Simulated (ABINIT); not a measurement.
SrAlSiH (P3m1), treated twice.

Symmetry: P3m1, No. 156, trigonal system. Conventional cell: a = 4.229 Å, b = 4.229 Å, c = 4.965 Å, α = 90.00°, β = 90.00°, γ = 120.00°. Nearest to Sr lie 3 H at 2.50 Å and 3 Si at 3.29 Å. Nearest to Al lie 1 H at 1.75 Å and 3 Si at 2.49 Å. Nearest to Si lie 3 Al at 2.49 Å and 3 Sr at 3.29 Å and 3 H at 3.30 Å. Nearest to H lie 1 Al at 1.75 Å and 3 Sr at 2.50 Å. Farther neighbours are not listed.

```cif
data_structure
_symmetry_space_group_name_H-M 'P 1'
_symmetry_Int_Tables_number 1
_cell_length_a 4.2294
_cell_length_b 4.2294
_cell_length_c 4.9648
_cell_angle_alpha 90.000
_cell_angle_beta 90.000
_cell_angle_gamma 120.000
_cell_volume 76.91
loop_
_atom_site_label
_atom_site_type_symbol
_atom_site_fract_x
_atom_site_fract_y
_atom_site_fract_z
_atom_site_occupancy
Sr1 Sr 0.00000 0.00000 0.00018 1
Al2 Al 0.66667 0.33333 0.46043 1
Si3 Si 0.33333 0.66667 0.55473 1
H4 H 0.66667 0.33333 0.10765 1
```

The cell and positions are those that the Materials Project relaxed with its own functionals (PBE, PBE+U or r2SCAN), kept fixed.

The first (ABINIT, G0W0 on LDA, norm-conserving files, 3×3×2 mesh, 102 bands, screening to 130.6 eV, Godby-Needs plasmon pole) moved the gap on the mesh from 0.90 eV to 1.45 eV.

**Question.** What gap does the second give (ABINIT, evGW0 on LDA, norm-conserving files, 3×3×2 mesh, 102 bands, screening to 130.6 eV, Godby-Needs plasmon pole, carried to self-consistency)?

1.53 eV, that is +0.07 eV from the first. Updating the levels in G widens the gap a little.

A denser mesh or path gives a starting gap of 0.53 eV: the GW mesh misses a band edge, so its gaps are not the fundamental one.

The 3×3×2 mesh is coarse for this cell, which bears on the long-range parts of exchange and screening.

Measured cost of this study's runs, whether or not they are used above (ABINIT, LDA, SrAlSiH, 4 atoms, cutoff 31 Ha), all on 4 MPI ranks of Arm Neoverse V2, shared host:

| run | k-mesh | bands | screening cutoff | frequencies | runs | wall time |
| --- | --- | --- | --- | --- | --- | --- |
| SCF | 6×6×4 | – | – | – | 1 | 16 s |
| states at fixed density | 3×3×2 | 112 | – | – | 1 | 30 s |
| screening | 3×3×2 | 102 | 4.8 Ha | plasmon pole | 1 | 11 s |
| G0W0 self-energy | 3×3×2 | 102 | 4.8 Ha | plasmon pole | 1 | 9.3 s |
| evGW0 self-energy, one cycle | 3×3×2 | 102 | 4.8 Ha | plasmon pole | 4 | 46 s each |

Each time is that of one step. Some steps read the files of earlier runs, which need not all be listed here.

[Paths, hosts, dates, memory and timing lines, banners, echoed tables and standing remarks are left out of the program output.]

[Logs are printed without paths, hosts, clocks, repeated set-up lines and the standing remarks that a program may print on its own settings, such as how far it seeks lower states.]

[Runs of the session that timed out or met a known fault of the program may be left out.]

[Hosts, paths, dates, database ids (printed as entryN), source tags and the programs' standing remarks are cut or masked in the printed files.]

[G0W0 gaps are taken among the corrected bands and points alone; a level outside them can change the order at an edge.]

[Where the unnamed code stands beside ABINIT at settings called matched, ABINIT's density can come from a denser mesh and the files from another edition; pairs whose starting gaps differed by over 0.03 eV were left out, so agreement reads better than it is.]
